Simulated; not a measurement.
# Monolayer ZnIn2S4: surface electronic structure, part 3 of 4

Aim: the bands that angle-resolved photoemission would see on monolayer ZnIn2S4, and the vacuum level. Spin–orbit coupling is left out of the bands unless a step names it.

DFT, LDA, plane-wave PAW, default files, scalar-relativistic (the session's first sound run).

So far, work function, upper face (eV): step 3 (relaxation) 6.78.

## (4) Layer-resolved bands, DOS and potential (continued)

A(k,E), top over k along the path and E. Zero: Fermi level.

Ten even steps from '_' (0.03 eV⁻¹) to '@' (4.31 eV⁻¹), each cell a mean:
```
________________....__________..::::::::::::::::::..________
__________________..::______....____________________________
______________________..::::________________________________
____________________________________________________________
____________________________________________________________
____________________________________________________________
____________________________________________________________
____________________..::--::..______________________________
::::::::::::::..::--==++==++==----::::::::::::::::::::::::::
____________..--------......--==------::........____________
__________..::..::..____..____..::____..::::::::::..________
__....::--::..::..______________..::..________....::::....__
....::........______________________........................
........__________________________..__________________......
......____....______________________....______________......
..........______________________________......__________....
__........________________________________................__
==--::....................................::::::::::----====
@@@@@@@@@@@@%%%%%%%%%%%%%%%%%%%%%%%%%%%%@@@@@@@@@@@@@@@@@@@@
++++++****##############################************++++++++
______________........................______________________
____________________________________________________________
```
Columns: k along the path (Å⁻¹) from 0 to 2.57; rows upwards: E (eV) from -7.7 to 4.47.

A(k,E), middle over k along the path and E. Zero: Fermi level.

Values in eV⁻¹, 12 rows by 16 columns, each cell a mean:
```
0.21 0.19 0.28 0.66 0.59 0.64 1.02 0.81 0.61 0.67 0.64 0.68 0.70 0.76 0.37 0.21
0.43 0.41 0.35 0.33 0.62 0.66 0.32 0.48 0.63 0.29 0.14 0.19 0.24 0.12 0.26 0.43
0.26 0.28 0.36 0.46 0.54 0.60 0.63 0.64 0.58 0.50 0.31 0.25 0.24 0.28 0.26 0.26
0.27 0.32 0.32 0.27 0.21 0.21 0.44 0.32 0.18 0.37 0.55 0.53 0.51 0.53 0.42 0.28
0.06 0.08 0.10 0.12 0.15 0.20 0.19 0.19 0.18 0.15 0.14 0.18 0.20 0.13 0.08 0.06
0.07 0.07 0.08 0.12 0.18 0.28 0.35 0.32 0.26 0.19 0.17 0.18 0.19 0.12 0.07 0.07
0.45 0.48 0.55 0.93 1.09 1.48 2.10 1.85 1.05 0.66 0.70 0.73 0.73 0.69 0.53 0.45
0.55 0.73 0.80 0.63 1.05 1.08 0.50 0.74 1.31 1.26 0.93 0.65 0.50 0.55 0.65 0.54
0.82 0.63 0.72 0.85 0.51 0.17 0.14 0.15 0.30 0.57 0.61 0.64 0.73 0.70 0.64 0.82
0.81 0.82 0.66 0.47 0.33 0.21 0.17 0.19 0.27 0.41 0.45 0.57 0.60 0.68 0.84 0.81
0.23 0.27 0.47 0.33 0.13 0.09 0.08 0.09 0.11 0.22 0.46 0.30 0.25 0.24 0.22 0.23
0.69 0.62 0.34 0.26 0.27 0.27 0.27 0.27 0.27 0.27 0.29 0.52 0.58 0.59 0.64 0.69
```
Columns: k along the path (Å⁻¹) from 0 to 2.57; rows upwards: E (eV) from -7.7 to 4.47.

A(k,E), bottom over k along the path and E. Zero: Fermi level.

Ten even steps from '0' (0.03 eV⁻¹) to '9' (3.15 eV⁻¹), each cell a mean:
```
011112234543334566543333332210
222110112468997532111100122222
112333332232123210000000000111
111222333210000221000000001211
000000110000000001222110121000
444433210000000001111122112344
000001122000000012222222232100
000000001210001221011222100000
000000000012221000000000000000
000000000000000000000000000000
000000000000000000000000000000
000000000000000000000000000000
000000000001110000000000000000
000110011235763222111000000000
221001234454345443222233322222
222323432310001322334444321122
000133222111111122212223342100
123432111000000011111100113321
332000110000000001100000000133
000001100000000000110000000000
000000111100000011100000000000
222222100011111100122210011122
```
Columns: k along the path (Å⁻¹) from 0 to 2.57; rows upwards: E (eV) from -7.7 to 4.47.

Peaks of A(k,E) at the labelled points: for each region the eleven nearest the zero at most, each over 6 % of that point's highest, and the highest may be left out; weight and spread sum the levels within three half widths or 0.3 eV, so near peaks share levels. Peaks of the spectral function, the first 40 of 111 rows:

```
point  weight on  E (eV)  A (1/eV)  weight near the peak  rms spread of levels (eV)
    K      total   -4.08      3.44                     2                      0.103
    K      total   -3.54     3.806                     2                      0.077
    K      total   -2.68     2.449                     1                          0
    K      total   -1.94     2.324                     1                          0
    K      total   -0.28     2.217                     1                          0
    K      total    1.36     2.831                     2                      0.121
    K      total    1.56     2.833                     2                      0.121
    K      total     2.9     2.316                     1                          0
    K      total    3.58     2.319                     1                          0
    K        top   -6.02      6.22                 3.889                      0.106
    K        top   -5.46     3.006                 2.473                      0.267
    K        top   -4.24     0.783                 0.305                      0.062
    K        top   -3.46     1.229                 0.616                      0.072
    K        top   -2.68     1.323                 0.574                          0
    K        top   -1.94     0.657                 0.265                          0
    K        top   -0.28     1.952                 0.912                          0
    K     middle   -4.06     1.644                 0.859                       0.09
    K     middle   -3.56     0.988                 0.485                      0.077
    K     middle   -2.68     0.575                 0.224                          0
    K     middle   -1.94     0.916                  0.41                          0
    K     middle   -0.28     0.112                 0.039                          0
    K     middle    1.36     0.788                 0.522                       0.12
    K     middle    1.54     0.691                 0.522                       0.12
    K     middle     2.9     0.942                 0.422                          0
    K     middle    3.58      0.61                 0.259                          0
    K     bottom   -5.76      1.97                 1.149                      0.162
    K     bottom   -4.24     1.096                 0.515                      0.071
    K     bottom    -3.6     1.303                   0.7                      0.153
    K     bottom   -2.68      0.21                 0.068                          0
    K     bottom   -1.94     0.125                 0.042                          0
    K     bottom    1.56     1.765                 1.139                      0.119
    K     bottom     2.9     1.011                  0.43                          0
    K     bottom    3.58     1.198                  0.52                          0
    Γ      total   -3.18     6.381                     3                       0.03
    Γ      total   -2.26     5.159                     4                      0.179
    Γ      total   -1.92      5.13                     4                      0.179
    Γ      total   -1.14     2.557                     1                          0
    Γ      total   -0.24     3.198                     3                      0.144
    Γ      total    0.04     4.828                     3                      0.144
    Γ      total    1.26     2.353                     1                          0
```

The DOS has structure finer than the step of the table below, so its rows give means over 1 eV, whole bins alone (the curve runs from -18.3 to 4.17 eV). Peaks (eV: height): total -15.9: 21.1, -14.9: 25.3, -5.9: 17.9, -2.0: 7.49; S 3p -3.5: 4.59, -2.5: 3.7, -2.0: 6.74, -0.3: 6.48; Zn 3d -5.9: 16.2; S 3s -16.4: 1.05, -13.3: 2.35, -12.2: 3.21, -11.4: 3.67; In 5p -5.2: 0.971, 1.8: 0.751, 2.5: 1.13, 3.6: 2.44.

* holds the states left over by the projection beside any projected weight of its own. Table of DOS by E, zero at the Fermi level; means over each step; 7 of 9 lines; values in states/eV/cell:

```
E (eV)  total     S 3p    Zn 3d    S 3s    In 5p    In 5s    Zn 4s
   -17  0.483  0.00383        0  0.0728   0.0127  0.00166        0
   -16   10.2   0.0817   1.2e-4   0.434   0.0697   0.0217   7.6e-4
   -15   9.62   0.0759   2.3e-4   0.384   0.0695   0.0849  0.00164
   -14   1.84   0.0323   4.8e-4    1.04    0.305    0.192  0.00620
   -13   2.45   0.0186  0.00118    1.57    0.465   0.0623   0.0180
   -12   2.39   0.0236   0.0456    1.74    0.141   0.0419    0.163
   -11  0.987  0.00529   0.0562   0.874  0.00396   4.7e-4   0.0401
   -10      0        0        0       0        0        0        0
    -9      0        0        0       0        0        0        0
    -8   1.01    0.514  0.00173  0.0355   0.0508    0.392   5.9e-4
    -7   2.32     1.10    0.196   0.148    0.102    0.736  0.00910
    -6   10.4     1.14     8.69   0.104    0.160    0.159   0.0965
    -5   4.22     2.55    0.445   0.176    0.719    0.159    0.108
    -4   4.82     3.64    0.138   0.110    0.637   0.0488    0.171
    -3   3.88     3.26   0.0751  0.0971    0.279   0.0282   0.0562
    -2   3.94     3.48    0.140  0.0452   0.0877   0.0183   0.0531
    -1   1.54     1.31   0.0943  0.0307   0.0171   0.0240   0.0184
     0   2.18     1.79   0.0790  0.0585   0.0725    0.111  0.00933
     1   2.95     1.13  0.00309   0.154    0.414     1.03  0.00129
     2   2.02    0.586  0.00219   0.136    0.648    0.419  0.00761
     3   1.66    0.297   6.6e-4   0.108    0.840    0.123   0.0437
```

Simulated valence spectra by photon energy, shown to 13 eV, since a deeper line would dwarf them at some energies; the 100 % can be that line's tail at the edge; this run's widths, added to any smearing of the DOS itself: Gaussian 0.45 eV, Lorentzian 0.2 eV. Table of intensity by binding energy, zero at the Fermi level; values in % of the maximum within 13 eV:

```
binding energy (eV)  21.2 eV  100 eV  1486.7 eV  9251.7 eV
               -1.0     1.29   0.194      0.336      0.681
               -0.5     3.13   0.402      0.651       1.33
                0.0     23.7    2.61       3.92       7.62
                0.5     49.0    5.35       8.03       15.1
                1.0     25.8    3.15       4.72       8.78
                1.5     30.3    3.48       5.73      10.00
                2.0     53.9    5.24       10.7       19.9
                2.5     42.8    4.06       8.99       19.1
                3.0     36.5    3.24       8.67       22.1
                3.5     40.6    3.76       10.7       30.8
                4.0     36.0    4.04       10.6       33.4
                4.5     32.9    5.19       11.4       37.5
                5.0     31.8    8.94       14.7       41.4
                5.5     49.0    37.2       40.6       46.8
                6.0     99.1    99.0       99.0       70.1
                6.5     46.1    40.2       41.8       45.2
                7.0     17.3    6.30       11.1       58.1
                7.5     10.9    2.37       6.76       52.2
                8.0     4.78    1.08       3.21       25.0
                8.5     1.29   0.604       1.23       4.85
                9.0    0.744   0.421      0.947       2.92
                9.5    0.530   0.327      0.919       2.84
               10.0    0.406   0.287       1.04       3.52
               10.5    0.324   0.335       1.53       6.06
               11.0        -    1.33       6.10       31.0
               11.5        -    3.82       17.9       97.0
               12.0        -    2.12       17.2       88.0
               12.5        -    1.24       17.6       86.1
```

Maxima picked by a test of local sharpness, so broad peaks and shoulders can be missing; peaks within 0.45 eV of a curve's cut are left out. Valence peaks, by row:

```
photon energy (eV)  binding energy (eV)  height (% of the maximum within 13 eV)  main shell  its share (%)
              21.2                    6                                     100       Zn 3d          83.21
              21.2                 3.45                                   40.76        S 3p          92.75
              21.2                  2.1                                   55.24        S 3p          96.29
              21.2                  0.4                                   53.04        S 3p          97.06
               100                   15                                   6.143       In 4d          96.11
               100                    6                                     100       Zn 3d          98.79
               100                 2.05                                   5.332        S 3p          65.54
               100                  0.4                                   5.739        S 3p          73.98
              1487                 15.9                                   185.2       In 4d          98.94
              1487                   15                                   237.2       In 4d          98.91
              1487                 13.4                                   20.56       In 4d          49.09
              1487                12.25                                   20.38        S 3s          54.66
              1487                 11.5                                   18.08        S 3s          82.16
              1487                    6                                     100       Zn 3d          95.56
              1487                  2.1                                   11.08        S 3p          69.57
              1487                  0.4                                    8.59        S 3p          74.16
              9252                15.95                                   415.8       In 4d          96.33
              9252                   15                                     469       In 4d           95.4
              9252                13.35                                   106.4        S 3s          66.36
              9252                12.25                                     100        S 3s          73.72
              9252                 11.5                                   97.89        S 3s          89.62
              9252                 7.15                                   63.61       In 5s          75.71
              9252                    6                                    70.5       Zn 3d          64.59
              9252                 2.15                                   20.88        S 3p          50.77
              9252                  0.4                                   16.05        S 3p          49.86
```

From the Fermi level. Planar mean, electrostatic potential against z:

```
z (Å)  planar mean, electrostatic potential (eV)
  0.0                                       5.20
  0.5                                       4.67
  1.0                                       4.19
  1.5                                       4.19
  2.0                                       4.19
  2.5                                       4.19
  3.0                                       4.19
  3.5                                       4.19
  4.0                                       4.18
  4.5                                       4.18
  5.0                                       4.16
  5.5                                       4.05
  6.0                                       3.56
  6.5                                       1.26
  7.0                                      -4.87
  7.5                                      -8.34
  8.0                                      -10.3
  8.5                                      -9.51
  9.0                                      -5.39
  9.5                                      0.530
 10.0                                      0.934
 10.5                                      -3.63
 11.0                                      -4.89
 11.5                                      -4.26
 12.0                                      -7.38
 12.5                                      -8.58
 13.0                                      -7.97
 13.5                                      -5.70
 14.0                                      -1.92
 14.5                                       3.45
 15.0                                       3.80
 15.5                                      -1.42
 16.0                                      -9.66
 16.5                                      -8.67
 17.0                                     -0.265
 17.5                                       5.17
 18.0                                       6.44
 18.5                                       6.72
 19.0                                       6.78
 19.5                                       6.79
 20.0                                       6.79
 20.5                                       6.79
 21.0                                       6.79
 21.5                                       6.79
 22.0                                       6.79
 22.5                                       6.79
 23.0                                       6.57
 23.5                                       6.03
 24.0                                       5.49
```

The intensity has structure finer than the step of the table below, so its rows give means over 1 eV, whole bins alone (the curve runs from -18.3 to 1.38 eV). Peaks (eV: height): S K-beta -3.5: 99.9; S K-beta, E along x -2.2: 102; S K-beta, E along y -2.2: 102; S K-beta, E along z -3.4: 102, -0.4: 101; S L2,3 -13.3: 99.0, -11.6: 100.0.

Shapes are the site's partial DOS without matrix elements, which overweights lines from ligand s bands. Intensity against emission energy less the core level's binding energy, zero at the Fermi level; means over each step; values in % of the unpolarised maximum:

```
emission energy less the core level's binding energy (eV)  S K-beta  S K-beta, E along x  S K-beta, E along y  S K-beta, E along z  S L2,3  Zn L-alpha
                                                      -17     0.895                0.742                0.742                 1.20    8.14       0.167
                                                      -16      2.18                 2.00                 2.00                 2.53    22.4       0.207
                                                      -15      2.22                 2.19                 2.19                 2.27    23.6       0.261
                                                      -14      1.57                 1.54                 1.54                 1.63    62.1       0.350
                                                      -13      1.40                 1.37                 1.37                 1.45    91.3       0.555
                                                      -12      1.46                 1.39                 1.39                 1.60    95.4        1.29
                                                      -11      1.48                 1.45                 1.45                 1.53    46.5        1.51
                                                      -10      2.02                 2.06                 2.06                 1.95    1.27        1.36
                                                       -9      4.43                 4.62                 4.62                 4.04   0.370        2.32
                                                       -8      17.8                 18.3                 18.3                 16.7    3.12        5.94
                                                       -7      32.0                 33.1                 33.1                 30.0    7.54        32.1
                                                       -6      41.6                 42.9                 42.9                 38.8    6.55        88.2
                                                       -5      69.4                 69.7                 69.7                 68.7    9.26        33.2
                                                       -4      93.9                 95.5                 95.5                 90.9    6.84        8.08
                                                       -3      94.7                 96.3                 96.3                 91.5    5.41        4.05
                                                       -2      83.8                 94.3                 94.3                 62.7    2.72        3.31
                                                       -1      54.8                 49.6                 49.6                 65.1    2.09        2.59
                                                        0      36.8                 18.7                 18.7                 72.4    1.66        1.65
```

The run (SCF, states at listed k-points, fields at the nuclei and DOS, LDA, ZnIn2S4, 7 atoms, k-mesh 12×12×1, cutoff 420 eV) took 22 s on 4 threads of Intel Xeon Platinum 8488C (Sapphire Rapids), shared host.

(Continued in part 4 of 4.)

[Logs are printed without paths, hosts, clocks, repeated set-up lines and the standing remarks that a program may print on its own settings, such as how far it seeks lower states.]

[Hosts, paths, dates, database ids (printed as entryN), source tags and the programs' standing remarks are cut or masked in the printed files.]

[Maps of the electrostatic potential energy from the program leave out the sawtooth potential of an applied field or a dipole correction, so their vacuum need not be flat; work functions include it.]
